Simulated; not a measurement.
# Charge state +1 of Al_Si in Si3N4 (P6_3/m), part 2 of 2

Wanted: the geometry of Al_Si at charge +1 in Si3N4 (P6_3/m), and the states that it brings. We take a cell of 126 host atoms with 1 Si taken out and 1 Al put in.

Plane-wave PAW DFT, PBEsol; relaxation and single points of a defect supercell at fixed charge in a uniform background.

So far: The structure; Relaxation, PBEsol.

### 3. Levels and charges at this geometry

Level of this step: plane-wave PAW DFT, PBEsol; single point of a charged defect supercell on the structure relaxed with PBEsol; PAW set soft_1.

The relaxed structure is kept and the sampling changed to a 2×2×2 shifted mesh. This run also reports how far each state near the gap is spread, and the spin density at the nuclei.

The sampling is now a 2×2×2 shifted mesh.

qp1_M2.point/input.yaml

```yaml
crystal:
  checkpoint: "../qp1_M2.relax.run"
  host: checkpoint
total_charge: 1
basis:
  ecutwfc: 420
  xc_grid: 2
hamiltonian:
  xc: pbesol
  pseudopotentials: { kind: paw, paw: { folder: soft_1 }, xc_functional: pbe }
kpoints:
  mp_grid: { grid: [2, 2, 2], shift: [0.5, 0.5, 0.5] }
magnetization:
  spin_polarized: true
  initial_magnetization: 2
  spin_locking: { lock_magnetization: hard }
scf:
  occupations: { method: fermi_dirac, width: 0.01 }
  max_iter: 60
output:
  forces: true
  eigenvalues: true
  charged_corrections:
    epsilon: [4.29, 4.29, 4.37]
    static_epsilon: [8.29, 8.29, 8.25]
    defect_position: [0.352834, 0.473222, 0.583333]
  eigenstates: { localisation: true }
  populations: true
  efg: {}
checkpoint:
  read: "../qp1_M2.relax.run"
  write: "../qp1_M2.point.run"
  compress: false
  write_wavefunctions: false
  write_every: 100000
```

Started as:

```bash
> dft run input.yaml --threads 8 --pin off --max-ram 22609MiB --backend cpu --events-out ev --progress --plain --runs-dir out
```

Numbers of over 12 decimals in the logs are rounded to 6 here.

Log:

```text
[...]
crystal.checkpoint: the structure is that of <dir>, a `relax` run, at its step 6: its result, under pbesol at a charge of 1 e; 126 atoms read, 0 with a starting moment; crystal.structure_sha256 for this input is
[...]
Crystal: 126 atoms, lattice volume = 1318.628 Å³
Basis set: ecut = 420 eV, 25805 PW (Γ), exchange–correlation on 180×180×120 points (8 copies of the dense FFT grid, shifted against one another)
Bands: 414, of which v1, the nominal top of the filled ones, is band 287 counted from 1 (286 counted from 0)
Symmetry: 1 space group operations
[...]
k-points: 4 of 8 (time reversal used)
[...]
Stability of the state it starts from, as read at its close in the collinear treatment: not read negative (Ritz values of 1 − χ₀K, real part plus size of imaginary part, from 1.0 to 1.3, by its mixing steps under no symmetry); [...]
Starting moments: Σ|m| = 2 μB on 126 of 126 sites; this step starts from the density that it was given
[...]
iter 1 solved again at ethr=8.68e-6 eV; its pass at ethr=3.10e-3 eV (dr2=4.98e-2 eV) is discarded
[...]
SCF iter  10: F=-60873.786876 eV  HF=-60873.786876 eV  |F-HF|=1.53e-9  |Δ(HF+E_count)|=   5.53e-9  Δρ=2.84e-7 (↑2.49e-7 ↓2.84e-7)  dr2=4.50e-9  dr2_m=1.20e-10  M=2.000 μB ∫|m|=2.162 μB  ethr=5.69e-12  ⟨swp⟩=3.1  Hψ=7344  notcnv=0
SCF 1 converged in 10 iterations: F = -60873.786876 eV  dr2 = 4.50e-9
[...]
SCF converged after 10 iterations
[...]
Magnetization: 2.0000 μB (288.0000 up, 286.0000 down)
Absolute magnetization: 2.1638 μB (∫|ρ↑−ρ↓|, with the PAW one-centre terms)
[...]
Per-site moments (μB) at R_I (Å): [(-0.000211269, 0.714712), (-0.000369546, 0.698416), (-0.000191477, 0.713259), [... 123 left out ...]
Free energy (F): -60873.786876 eV
[...]
Internal energy: -60873.785752 eV  (E = F + TS)
E sigma→0 (E₀):  -60873.786314 eV
Entropy (-TS):   -0.001123 eV (-0.009 meV/atom)
Fermi energy:    7.892255 (↑ 10.277085, ↓ 7.829682) eV
[...]
--- Forces (eV/Å), atoms counted from 1 ---
  atom   1  Si     0.04459937    -0.04979262    -0.00025515
  atom   2  Si     0.00443891    -0.03535745    -0.01611457
  [... 41 atoms left out ...]
  atom  44  Al     0.02348818    -0.04476360     0.00773934
  [... 4 atoms left out ...]
  atom  49  Si     0.03422145     0.00760737     0.02690482
  [... 2 atoms left out ...]
  atom  52  Si    -0.01151480     0.09979066    -0.00904412
  [... 3 atoms left out ...]
  atom  56  Si    -0.07758774    -0.04652382     0.00737753
  [... 5 atoms left out ...]
  atom  62  N      0.00945798    -0.00969213    -0.00586576
  [... 4 atoms left out ...]
  atom  67  N     -0.01017687    -0.00299512    -0.00489471
  [... 3 atoms left out ...]
  atom  71  N     -0.00097011     0.03164891    -0.00364968
  [... 14 atoms left out ...]
  atom  86  Si     0.01354917    -0.04076145     0.01448737
  [... 26 atoms left out ...]
  atom 113  N     -0.00396594     0.02619457     0.00287644
  [... 13 atoms left out ...]
  max |Σ_I F_I| component: 8.95e-6 eV/Å
--- PAW observables at the nuclei: V_zz in 10²¹ V/m², potentials from the cell's mean, atoms counted from 1 ---
  [... 2 lines on atoms farther from the defect left out ...]
  atom   2  Si V_zz =    -1.556229   η = 0.5440   by run symmetry: allowed
            electrostatic potential = -1359.968526 V   contact ρ = 12820.564823 e/Å³   contact ρ_s (e/Å³): all electrons -0.056531, valence -0.056152
  [... 82 lines on atoms farther from the defect left out ...]
  atom  44  Al V_zz =    -0.709070   η = 0.6436   by run symmetry: allowed
[...]
atom  49  Si V_zz =    -1.600950   η = 0.8464   by run symmetry: allowed
[...]
atom  52  Si V_zz =    -1.245529   η = 0.6255   by run symmetry: allowed
[...]
atom  56  Si V_zz =    +1.406949   η = 0.9049   by run symmetry: allowed
[...]
atom  62  N  V_zz =    -1.722830   η = 0.8688   by run symmetry: allowed
[...]
atom  67  N  V_zz =    +2.693657   η = 0.8061   by run symmetry: allowed
[...]
atom  71  N  V_zz =    +2.558953   η = 0.8349   by run symmetry: allowed
[...]
atom  86  Si V_zz =    -1.566933   η = 0.5342   by run symmetry: allowed
[...]
atom 113  N  V_zz =    +2.560736   η = 0.8345   by run symmetry: allowed
[...]
F Makov-Payne    = n/a  (the rows are of the electrons' constant alone; dft place-levels tells what screens the charge)
[...]
--- Band table (eV; the first three rows and the last of 8) ---
[...]
[... further k-points left out ...]
--- Löwdin populations: 126 sites ---
  site symbol       q [e]    m [muB]
     0     Si      2.6375    -0.0018
     1     Si      2.6397    -0.0049
  [... 41 atoms left out ...]
    43     Al      1.8813    -0.0084
  [... 4 atoms left out ...]
    48     Si      2.6364    -0.0042
  [... 2 atoms left out ...]
    51     Si      2.6356    -0.0055
  [... 3 atoms left out ...]
    55     Si      2.6354    -0.0061
  [... 5 atoms left out ...]
    61      N      5.8818     0.2267
  [... 4 atoms left out ...]
    66      N      5.9265     0.0786
  [... 3 atoms left out ...]
    70      N      5.9435     0.0635
  [... 14 atoms left out ...]
    85     Si      2.6395    -0.0049
  [... 26 atoms left out ...]
   112      N      5.9436     0.0634
  [... 13 atoms left out ...]
  spilling = 0.013937 (of n_electrons = 574.000000)
```

Wall time 5.3 min (8 threads of Arm Neoverse V2, shared host); peak memory 16 GiB.

The column dr2 measures how far the density is from self-consistency, as an energy; F and HF (Harris–Foulkes) agree once it is small.

Under PBEsol at a 2×2×2 shifted mesh the largest force component on this structure is 0.10 eV/Å.

From eigenstates.tsv, first k-point; energies on the run's zero. The participation number counts the atoms that a state is spread over, of 126; bands count from 0.

```tsv
spin	band	energy (eV)	occupation	participation	largest share on	share
down	280	7.517	1.00	20.8	N61	0.08
down	281	7.571	1.00	32.5	N66	0.08
down	282	7.595	1.00	56.9	N106	0.05
down	283	7.658	1.00	55.3	N71	0.05
down	284	7.731	1.00	34.6	N64	0.07
down	285	7.791	0.98	40.1	N66	0.07
down	286	7.868	0.02	49.4	N62	0.07
down	287	7.924	0.00	19.1	N62	0.17
down	288	12.649	0.00	93.4	Si3	0.02
down	289	12.715	0.00	108.8	Si53	0.02
down	290	12.729	0.00	97.2	Si100	0.02
up	282	7.533	1.00	60.1	N124	0.03
up	283	7.569	1.00	54.0	N71	0.04
up	284	7.658	1.00	28.9	N23	0.08
up	285	7.681	1.00	31.6	N64	0.07
up	286	7.769	1.00	67.0	N63	0.03
up	287	7.808	1.00	55.2	N67	0.04
up	288	12.643	0.00	93.3	Si3	0.02
up	289	12.708	0.00	109.3	Si53	0.02
up	290	12.722	0.00	97.7	Si100	0.02
up	291	12.931	0.00	89.7	Si15	0.02
up	292	12.964	0.00	92.1	Si56	0.02
```

Under PBEsol at the first k-point of a 2×2×2 shifted mesh, the highest filled state is spin up, spread over 55 of 126 atoms, and the lowest empty one, 0.06 eV above it, is spin down, spread over 49 of 126 atoms.

Valence electrons by atom (Löwdin), nearest atoms first, with the excess over far atoms of the same element, which can also hold differences between inequivalent host sites (the log counts sites from 0):

```tsv
atom	distance from the centre (Å)	electrons	excess
Al44	0.02	1.881	-
N67	1.82	5.927	0.032
N62	1.83	5.882	-0.012
N113	1.83	5.944	0.049
N71	1.84	5.944	0.049
Si86	2.91	2.640	0.002
Si2	2.91	2.640	0.002
Si56	3.03	2.635	-0.002
```

The largest moments in the atoms' spheres: N62 0.14, N104 0.07, N20 0.06, N67 0.05, N71 0.04, N113 0.04 μB.

Isotropic hyperfine couplings from the contact spin densities (Fermi contact term with core polarisation, no dipolar part), the largest:

```tsv
atom	isotope	distance from the centre (Å)	contact spin density (e/Å³)	A (MHz)
Al44	27Al	0.02	-0.0722	-6.2
Si56	29Si	3.03	-0.0870	5.7
Si52	29Si	3.05	-0.0837	5.5
Si86	29Si	2.91	-0.0570	3.8
Si2	29Si	2.91	-0.0565	3.7
Si49	29Si	3.08	-0.0457	3.0
Si91	29Si	3.08	-0.0455	3.0
Si98	29Si	4.18	-0.0448	2.9
Si14	29Si	4.18	-0.0443	2.9
Si94	29Si	4.18	-0.0432	2.8
```

From the caveats of place-levels on the PBEsol run of this state at a 2×2×2 shifted mesh, each cut to its opening words:

- charge +1 (2 μB): it parts from the run at its places by a charge that spreads by about 3.2 Å along one vector (1.5 Å or more is wide), by its potential at epsilon [4.29, 4.29, [...]
- charge +1 (2 μB): its alignment with the host at atomic sites is doubtful: the mean over the far sites moves by +0.0653 eV from their farther parts to their nearer, more than [...]
- charge +1 (2 μB): its displacements don't fall off away from the defect: farther atoms stand 0.01 Å off the host's places
- charge +1 (2 μB): its moments are held at its close (magnetization.spin_locking), by a field of 0.044 eV a Bohr magneton, and its energy and levels are of the state that this [...]

### 4. What came out

| Quantity | Value |
| --- | --- |
| charge | +1 |
| total moment | 2.00 μB, locked in the input |
| energy over the lowest state of this charge, uncorrected | 0.04 eV |
| energy gained in the first finished relaxation of this state as set up | 5.22 eV, from the randomly displaced start |
| largest displacement from the ideal sites | 0.10 Å |
| neighbours of Al44 | N 1.82, N 1.82, N 1.84, N 1.85, Si 2.91, Si 2.91 Å |
| move of Al44 off its site | 0.02 Å |
| highest filled state at the first k-point | spin up, spread over 55 of 126 atoms |
| lowest empty state at the first k-point | 0.06 eV above it, spin down, spread over 49 of 126 atoms |
| largest moment in an atom's sphere | 0.14 μB on N62 |

What this shows: At charge +1 the cell relaxes by 5.22 eV from its start (a figure that depends in part on that start) in its first finished relaxation; after the last one (PBEsol) atoms stand up to 0.10 Å from the ideal sites; at the first k-point the highest filled state is spread over 55 of 126 atoms and the lowest empty one lies 0.06 eV above it. place-levels (PBEsol) holds charge +1 at 0 μB (lowest) and 2 μB (0.06 eV over the lowest), and puts (+1/0) at 0.00 eV (with band filling) above the valence top, with a gap of 4.19 eV. Another run of this charge, with another spin or start, lies 0.04 eV lower under PBEsol at a 2×2×2 shifted mesh, a margin that sampling or further relaxation can turn. The energy fell by 5.221 eV from the randomly displaced start; against the sites as typed, N71 ends farthest off, by 0.10 Å, once the mean shift is taken out. Under PBEsol the spin or a carrier reads as spread out; as far as it is, those hyperfine couplings shrink as the cell grows and aren't those of a centre alone. Keep in mind: the images are only 8.7 Å apart; PBEsol makes the gap too small and tends to spread out bound carriers.

[Logs are printed without paths, hosts, clocks, repeated set-up lines and the standing remarks that a program may print on its own settings, such as how far it seeks lower states.]

[Hosts, paths, dates, database ids (printed as entryN), source tags and the programs' standing remarks are cut or masked in the printed files.]

[A defect's name tells the site on which it was built; relaxed atoms can leave that site.]

[For some hosts the program warned that the k-mesh of the response run may be too coarse for force constants and the static dielectric constant; such warnings are not shown here.]
